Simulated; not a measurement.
# The self-interstitial B_i (4-fold void) in BP (F-43m) at charge +1

How does the lattice of BP (F-43m) respond to B_i (4-fold void) at charge +1, and which states lie at the filling edge? The model is a cell of 54 host atoms with 1 B put in.

Main program and level: unnamed code; plane-wave PAW DFT, r2SCAN; relaxation and single points of a defect supercell at fixed charge in a uniform background.

## (1) The starting structure

The cell holds 55 atoms: 28 B and 27 P. Cell: a = 9.623 Å, b = 9.623 Å, c = 9.623 Å, α = 60.0°, β = 60.0°, γ = 60.0°. It derives from BP (space group F-43m). Nearest the centre at fractional (0.750, 0.083, 0.750): B55 at 0.00 Å, B41 at 1.96 Å, B37 at 1.96 Å, B5 at 1.96 Å, B47 at 1.96 Å, P36 at 2.27 Å, P52 at 2.27 Å, P22 at 2.27 Å. The cell carries charge +1.

Structure file:

```xyz
55
Lattice="0.0000 6.8048 6.8048 6.8048 0.0000 6.8048 6.8048 6.8048 0.0000" Properties=species:S:1:pos:R:3 pbc="T T T"
B     0.0000    0.0000    0.0000
P     3.4024    3.4024    3.4024
B     2.2683    2.2683    0.0000
P     5.6707    5.6707    3.4024
B     4.5365    4.5365    0.0000
P     7.9389    7.9389    3.4024
B     2.2683    0.0000    2.2683
P     5.6707    3.4024    5.6707
B     4.5365    2.2683    2.2683
P     7.9389    5.6707    5.6707
B     6.8048    4.5365    2.2683
P    10.2072    7.9389    5.6707
B     4.5365    0.0000    4.5365
P     7.9389    3.4024    7.9389
B     6.8048    2.2683    4.5365
P    10.2072    5.6707    7.9389
B     9.0731    4.5365    4.5365
P    12.4755    7.9389    7.9389
B     0.0000    2.2683    2.2683
P     3.4024    5.6707    5.6707
B     2.2683    4.5365    2.2683
P     5.6707    7.9389    5.6707
B     4.5365    6.8048    2.2683
P     7.9389   10.2072    5.6707
B     2.2683    2.2683    4.5365
P     5.6707    5.6707    7.9389
B     4.5365    4.5365    4.5365
P     7.9389    7.9389    7.9389
B     6.8048    6.8048    4.5365
P    10.2072   10.2072    7.9389
B     4.5365    2.2683    6.8048
P     7.9389    5.6707   10.2072
B     6.8048    4.5365    6.8048
P    10.2072    7.9389   10.2072
B     9.0731    6.8048    6.8048
P    12.4755   10.2072   10.2072
B     0.0000    4.5365    4.5365
P     3.4024    7.9389    7.9389
B     2.2683    6.8048    4.5365
P     5.6707   10.2072    7.9389
B     4.5365    9.0731    4.5365
P     7.9389   12.4755    7.9389
B     2.2683    4.5365    6.8048
P     5.6707    7.9389   10.2072
B     4.5365    6.8048    6.8048
P     7.9389   10.2072   10.2072
B     6.8048    9.0731    6.8048
P    10.2072   12.4755   10.2072
B     4.5365    4.5365    9.0731
P     7.9389    7.9389   12.4755
B     6.8048    6.8048    9.0731
P    10.2072   10.2072   12.4755
B     9.0731    9.0731    9.0731
P    12.4755   12.4755   12.4755
B     5.6707   10.2072    5.6707
```

Known beforehand: the electronic dielectric constant, 9.31, and the static one, 9.42, computed on the host (DFPT, PBEsol, on the r2SCAN cell), and a cell off the functional's own equilibrium shifts the ionic part.

The cell's shortest repeat is 9.6 Å.

## (2) Relaxation, r2SCAN

Random displacements of about 0.05 Å break the site symmetry at the start, so that the relaxation can reach a distorted minimum if there is one. Forces are taken on a 2×2×2 shifted mesh. The cell holds 1 electron fewer than the neutral one, with a uniform background that keeps it neutral on the whole.

qp1.relax/input.yaml reads:

```yaml
crystal:
  lattice:
    - [0.0, 2.26826757, 2.26826757]
    - [2.26826757, 0.0, 2.26826757]
    - [2.26826757, 2.26826757, 0.0]
  atoms:
    - { symbol: B, position: [0.0, 0.0, 0.0] }
    - { symbol: P, position: [0.75, 0.75, 0.75] }
  supercell: [3, 3, 3]
  defects: [{ interstitial: { symbol: B, position: [0.75, 0.083333, 0.75] } }]
total_charge: 1
basis:
  ecutwfc: 500
  xc_grid: 2
hamiltonian:
  xc: r2scan
kpoints:
  mp_grid: { grid: [2, 2, 2], shift: [0.5, 0.5, 0.5] }
scf:
  occupations: { method: fixed }
  max_iter: 100
output:
  forces: true
  charged_corrections: { epsilon: 9.31, static_epsilon: 9.42 }
relax:
  f_tol: 0.02
  max_steps: 80
  random_displacement: { amplitude: 0.05, seed: 4973 }
checkpoint:
  write: "../qp1.relax.run"
  compress: false
  write_wavefunctions: true
  write_every: 100000
```

Command:

```console
$ dft run input.yaml --threads 4 --pin off --max-ram 7536MiB --backend cpu --events-out ev --progress --plain --runs-dir out
```

Numbers of over 12 decimals in the logs are rounded to 6 here.

The log of the run:

```text
[... repeated set-up lines and file paths are left out, and long positions are rounded to six places ...]
Engine: dft, aarch64-unknown-linux-gnu
Pseudopotentials: kind: paw
Pseudopotential: B, paw, valence charge 3, recommended cutoff 500 eV (meta_gga), B.paw
Pseudopotential: P, paw, valence charge 5, recommended cutoff 500 eV (meta_gga), P.paw
Functional definition: r2SCAN
  parameter k0 = 0.174
  parameter k1 = 0.065
  parameter a1 = 4.9479
  exchange = r2scan_x(k0 = k0, k1 = k1, a1 = a1)
  correlation = r2scan_c
Crystal: 55 atoms, lattice volume = 630.197 Å³
Basis set: ecut = 500 eV, 16049 PW (Γ), exchange–correlation on 144×144×144 points (8 copies of the dense FFT grid, shifted against one another)
Bands: 164, of which v1, the nominal top of the filled ones, is band 109 counted from 1 (108 counted from 0)
Symmetry: 1 space group operations
k-points: 4 of 8 (time reversal used)
Non-local potential: B, projectors of the file, l = 0: 2, l = 1: 2, l = 2: 1
Non-local potential: P, projectors of the file, l = 0: 2, l = 1: 2, l = 2: 2
PAW form: soft (Blöchl's): semilocal exchange-correlation on the pseudo side does not see the compensation charge
PAW frozen core: B, regenerated for the run's functional (the file was generated under x = pbe(κ = 0.804, μ = 0.219515), c = pbe(β = 0.066725))
PAW frozen core: P, regenerated for the run's functional (the file was generated under x = pbe(κ = 0.804, μ = 0.219515), c = pbe(β = 0.066725))
PAW one-centre angular grid: B, 302 points (default); XC on 160 Gauss nodes
PAW one-centre angular grid: P, 302 points (default); XC on 160 Gauss nodes
Initial density: superposition of atomic densities (neutral atoms scaled as one to the charged cell's electrons: chi_scale 0, normalization atom), corrected by the library's trained network
Initial wavefunctions: pseudopotential atomic-orbital guess
Functional: x = r2scan, c = r2scan; τ floored in thin density (d = 2e-4 eV/Å³)
SCF iter   1: F=—  HF=-24907.847896 eV  |F-HF|=—  |Δ(HF+E_count)|=         —  Δρ=5.01e-3  dr2=1.99e-1  dr2_τ=3.56e0  ethr=1.77e-3  ⟨swp⟩=6.0  Hψ=2321  notcnv=0  defer=211
preconditioner: auto → Resta (q_TF=auto, 2.286 Å⁻¹)  ε∞=4.6  [insulator: Δε(μ)=0.882 eV  Ē_g=11.463 eV  n_scr=136 (ndim 8)  ℏωp=21.8 eV  f_vac=0.000  ε∞_Penn≈4.6]
SCF iter   2: F=—  HF=-24908.775100 eV  |F-HF|=—  |Δ(HF+E_count)|=   9.27e-1  Δρ=3.56e-3  dr2=4.81e-2  dr2_τ=1.18e-3  ethr=9.13e-5  ⟨swp⟩=3.0  Hψ=1141  notcnv=0  defer=212
SCF iter   3: F=—  HF=-24908.777979 eV  |F-HF|=—  |Δ(HF+E_count)|=   2.88e-3  Δρ=6.24e-4  dr2=4.56e-3  dr2_τ=4.96e-4  ethr=2.21e-5  ⟨swp⟩=3.5  Hψ=889  notcnv=0  defer=212
SCF iter   4: F=—  HF=-24908.777371 eV  |F-HF|=—  |Δ(HF+E_count)|=   6.09e-4  Δρ=1.52e-4  dr2=1.23e-4  dr2_τ=2.75e-5  ethr=2.09e-6  ⟨swp⟩=3.0  Hψ=799  notcnv=0  defer=212
SCF iter   5: F=—  HF=-24908.777409 eV  |F-HF|=—  |Δ(HF+E_count)|=   3.85e-5  Δρ=4.52e-5  dr2=1.56e-5  dr2_τ=7.24e-7  ethr=5.63e-8  ⟨swp⟩=2.2  Hψ=1011  notcnv=0  defer=212
SCF iter   6: F=-24908.777415 eV  HF=-24908.777415 eV  |F-HF|=4.29e-7  |Δ(HF+E_count)|=   5.62e-6  Δρ=1.05e-5  dr2=1.27e-6  dr2_τ=8.91e-8  ethr=4.59e-9  ⟨swp⟩=5.0  Hψ=1772  notcnv=0
SCF 1 converged in 6 iterations: F = -24908.777415 eV  dr2 = 1.27e-6
  greatest PAW one-centre occupation: 0.778 electrons in one spin orbital (limit 2), on the P atom at site 23 (counted from 0), in its partial waves of l = 0
relax step   1: F+E_penalty+E_count = -24908.77741458 eV  Δ(F+E_penalty+E_count) = +0.000e0 eV  max|allowed force component| = 2.900e0 eV/Å  Δτ_max = 0.0000 Å  (6 SCF iters, dr2 threshold 1.00e-5 eV, accepted)
[... the SCF cycles and remarks between the steps are left out from here to the last step ...]
relax step   2: F+E_penalty+E_count = -24910.25079287 eV  Δ(F+E_penalty+E_count) = -1.473e0 eV  max|allowed force component| = 1.222e0 eV/Å  Δτ_max = 0.0724 Å  (5 SCF iters, dr2 threshold 1.00e-4 eV, accepted)
relax step   3: F+E_penalty+E_count = -24910.61300661 eV  Δ(F+E_penalty+E_count) = -3.622e-1 eV  max|allowed force component| = 7.175e-2 eV/Å  Δτ_max = 0.0568 Å  (5 SCF iters, dr2 threshold 9.33e-5 eV, accepted)
relax step   4: F+E_penalty+E_count = -24910.61417376 eV  Δ(F+E_penalty+E_count) = -1.167e-3 eV  max|allowed force component| = 3.455e-2 eV/Å  Δτ_max = 0.0121 Å  (5 SCF iters, accepted)
relax step   5: F+E_penalty+E_count = -24910.61429192 eV  Δ(F+E_penalty+E_count) = -1.182e-4 eV  max|allowed force component| = 2.440e-2 eV/Å  Δτ_max = 0.0069 Å  (5 SCF iters, accepted)
SCF iter   1: F=—  HF=-24910.614552 eV  |F-HF|=—  |Δ(HF+E_count)|=         —  Δρ=1.34e-4  dr2=1.70e-4  dr2_τ=5.24e-5  ethr=8.32e-7  ⟨swp⟩=5.0  Hψ=1310  notcnv=0  defer=212
SCF iter   2: F=—  HF=-24910.614565 eV  |F-HF|=—  |Δ(HF+E_count)|=   1.25e-5  Δρ=7.27e-5  dr2=2.80e-5  dr2_τ=3.98e-7  ethr=7.78e-8  ⟨swp⟩=3.0  Hψ=1101  notcnv=0  defer=209
SCF iter   3: F=—  HF=-24910.614341 eV  |F-HF|=—  |Δ(HF+E_count)|=   2.23e-4  Δρ=1.70e-5  dr2=1.30e-6  dr2_τ=4.92e-8  ethr=1.29e-8  ⟨swp⟩=2.0  Hψ=776  notcnv=0  defer=201
SCF iter   4: F=-24910.614342 eV  HF=-24910.614342 eV  |F-HF|=5.10e-9  |Δ(HF+E_count)|=   1.58e-7  Δρ=2.85e-6  dr2=5.12e-8  dr2_τ=1.60e-9  ethr=4.59e-11  ⟨swp⟩=4.0  Hψ=2329  notcnv=0
SCF 6 converged in 4 iterations: F = -24910.614342 eV  dr2 = 5.12e-8
relax step   6: F+E_penalty+E_count = -24910.61434152 eV  Δ(F+E_penalty+E_count) = -4.960e-5 eV  max|allowed force component| = 1.987e-2 eV/Å  Δτ_max = 0.0041 Å  (4 SCF iters, accepted)
NSCF: frozen V_eff on 4 k-points
the band table was solved once a step of the walk had ended and its energy, with any forces and stress, was formed, with the checks that follow a solve (3869 applications of the Hamiltonian). They found nothing against the state; [...]
iter 1 solved again at ethr=2.35e-11 eV; its pass at ethr=3.10e-3 eV (dr2=5.13e-8 eV) is discarded
SCF iter   1: F=—  HF=-24910.614342 eV  |F-HF|=—  |Δ(HF+E_count)|=         —  Δρ=2.85e-6  dr2=5.12e-8  dr2_τ=1.60e-9  ethr=2.35e-11  ⟨swp⟩=1.0  Hψ=1828  notcnv=0
SCF iter   2: F=-24910.614342 eV  HF=-24910.614342 eV  |F-HF|=6.01e-9  |Δ(HF+E_count)|=   8.55e-9  Δρ=1.77e-6  dr2=1.75e-8  dr2_τ=2.23e-10  ethr=2.35e-11  ⟨swp⟩=4.0  Hψ=1437  notcnv=0
SCF 7 converged in 2 iterations: F = -24910.614342 eV  dr2 = 1.75e-8
NSCF: frozen V_eff on 4 k-points
the band table was solved once a step of the walk had ended and its energy, with any forces and stress, was formed, with the checks that follow a solve (2411 applications of the Hamiltonian). They found nothing against the state; [...]
SCF converged after 2 iterations
Free energy (F): -24910.614342 eV
Harris-Foulkes:  -24910.614342 eV  (|F-HF|=6.01e-9)
Internal energy: -24910.614342 eV  (E = F + TS)
E sigma→0 (E₀):  -24910.614342 eV
Fermi energy:    9.980360 eV
--- Per-component energies (eV) ---
  E_band       = 545.275733
  E_kinetic    = 3313.923448
  E_local      = -1808.319032  (includes V_loc(G=0)·N_el)
  E_nonlocal   = 1203.814903
  E_hartree    = 469.080758
  E_xc         = -2481.577457
  E_vxc        = -2948.495527  (∫ρ·V_xc dr)
  E_paw        = -17786.568543  (= ΣΔE_a)
  E_vpaw       = -288.802448  (= ΣTr[D̂ρ^β])
  E_aug_tail   = -0.000027  (compensation charges beyond the density's cutoff)
  E_vtau       = 134.992964  (kinetic-family band-sum trace: ∫τ·v_τ [+ j·A + Jᵃ·Aᵃ] dr)
  E_ewald      = -7817.999274
  E_core_change = -2.969116  (= ΣΔE_core)
  E_smearing   = -0.000000  (= −TS)
  E_closure    = 0.000000  (closes the sum)
  E_deformation_potential = 16.473485  (in the stress; not in F)
  Σ components = -24910.614342   (vs F -24910.614342, Δ=0.00e0)
--- Forces (eV/Å), atoms counted from 1 ---
  atom   1  B      0.00154001    -0.00108540    -0.00276519
  atom   2  P      0.00159526     0.00063715     0.00716672
  [... 2 atoms left out ...]
  atom   5  B      0.00393875    -0.00681329    -0.00919347
  [... 16 atoms left out ...]
  atom  22  P     -0.00264089     0.00250246     0.01187525
  [... 1 atom left out ...]
  atom  24  P      0.00092799     0.00908122     0.01984281
  [... 11 atoms left out ...]
  atom  36  P     -0.00807932     0.00656414     0.00558460
  atom  37  B     -0.00126049    -0.00531949    -0.00694400
  [... 3 atoms left out ...]
  atom  41  B      0.00103563    -0.00460365    -0.00824393
  [... 5 atoms left out ...]
  atom  47  B     -0.00461788     0.00009389    -0.01340789
  [... 4 atoms left out ...]
  atom  52  P     -0.00025657     0.00450434     0.00090332
  [... 1 atom left out ...]
  atom  54  P      0.00158104     0.00371516     0.00832613
  atom  55  B      0.00290677    -0.00657087    -0.00276762
  max |Σ_I F_I| component: 8.90e-4 eV/Å
--- Charged-cell corrections in eV (Makov–Payne, q = +1.000 e, ε = 9.420) ---
  F (periodic)     = -24910.614342  (uncorrected; the corrections below are reported, never added to it)
  E_corr1          = +0.257485  (monopole, q²α_M/2εL)
  F Makov-Payne    = -24910.356857  (F + E_corr1; no measured alignment; for a localised charge, not one spread in a band: unchecked)
  no potential alignment in this run, which stands beside a crystal: run the host's input off dft write-host-input, and read the two finished runs by dft place-levels (neither reads a slab, a wire or a sheet, whose cell leaves a vacuum)
--- Band table (eV) ---
  k-point 0: bands = ["-7.0724", "-6.0460", "-5.4435", "-5.1869", [... 156 left out ...] "15.8063", "15.8068", "16.5900", "16.6695"]
  k-point 1: bands = ["-6.8680", "-6.2298", "-5.8679", "-5.5091", [... 156 left out ...] "15.7568", "15.8083", "15.9293", "15.9591"]
  [... further k-points left out ...]
--- Relaxed structure (6 steps of the walk, 6 accepted, 0 SCFs on fresh bases) ---
  F+E_penalty+E_count = -24910.61434152 eV   max|allowed force component| = 1.987e-2 eV/Å
  atoms:
    - { symbol: B, position: [0.001800, 0.000890, 0.000422] }
    - { symbol: P, position: [0.250949, 0.250147, 0.249609] }
    [... 2 atoms left out ...]
    - { symbol: B, position: [-0.004099, 0.002010, 0.667595] }
    [... 16 atoms left out ...]
    - { symbol: P, position: [0.578861, 0.255381, 0.577613] }
    [... 1 atom left out ...]
    - { symbol: P, position: [0.578603, 0.255370, 0.921016] }
    [... 11 atoms left out ...]
    - { symbol: P, position: [0.578855, 0.912006, 0.921011] }
    - { symbol: B, position: [0.669035, 0.002104, -0.005696] }
    [... 3 atoms left out ...]
    - { symbol: B, position: [0.669403, 0.002450, 0.668029] }
    [... 5 atoms left out ...]
    - { symbol: B, position: [0.669027, 0.328771, 0.667663] }
    [... 4 atoms left out ...]
    - { symbol: P, position: [0.922380, 0.911920, 0.577503] }
    [... 1 atom left out ...]
    - { symbol: P, position: [0.922360, 0.911671, 0.921061] }
    - { symbol: B, position: [0.751550, 0.083685, 0.749353] }
```

Wall time 2 min (4 threads of Arm Neoverse V2, shared host); peak memory 3 GiB; 7.7 min of CPU time.

Step by step:

| step | energy less that of the first step (eV) | largest force component (eV/Å) |
| --- | --- | --- |
| 1 | 0.0000 | 2.8999 |
| 2 | -1.4734 | 1.2218 |
| 3 | -1.8356 | 0.0718 |
| 4 | -1.8368 | 0.0345 |
| 5 | -1.8369 | 0.0244 |
| 6 | -1.8369 | 0.0199 |

The atoms that moved most (Å, from the sites as typed, ahead of the random displacement, the mean shift of all atoms taken out):

| atom | dx | dy | dz | length |
| --- | --- | --- | --- | --- |
| P52 | -0.070 | -0.001 | -0.001 | 0.070 |
| P36 | 0.000 | -0.001 | -0.069 | 0.069 |
| P22 | 0.000 | -0.069 | -0.001 | 0.069 |
| P40 | -0.002 | -0.003 | 0.069 | 0.069 |
| P54 | -0.002 | 0.069 | -0.003 | 0.069 |
| P24 | 0.068 | -0.003 | -0.003 | 0.068 |
| B41 | 0.028 | 0.028 | 0.028 | 0.048 |
| B37 | -0.022 | -0.023 | 0.023 | 0.039 |

The largest force component ends at 0.0199 eV/Å, within the tolerance of 0.02 eV/Å. The energy fell by 1.84 eV, counted from the randomly displaced start.

Neighbours of B55 at the end:

| atom | distance (Å) |
| --- | --- |
| B5 | 1.920 |
| B41 | 1.923 |
| B37 | 1.925 |
| B47 | 1.926 |
| P54 | 2.331 |
| P40 | 2.331 |
| P24 | 2.336 |
| P52 | 2.338 |
| P36 | 2.343 |
| P22 | 2.344 |

[end of part 1 of 2]

[Logs are printed without paths, hosts, clocks, repeated set-up lines and the standing remarks that a program may print on its own settings, such as how far it seeks lower states.]

[Hosts, paths, dates, database ids (printed as entryN), source tags and the programs' standing remarks are cut or masked in the printed files.]

[A defect's name tells the site on which it was built; relaxed atoms can leave that site.]

[For some hosts the program warned that the k-mesh of the response run may be too coarse for force constants and the static dielectric constant; such warnings are not shown here.]
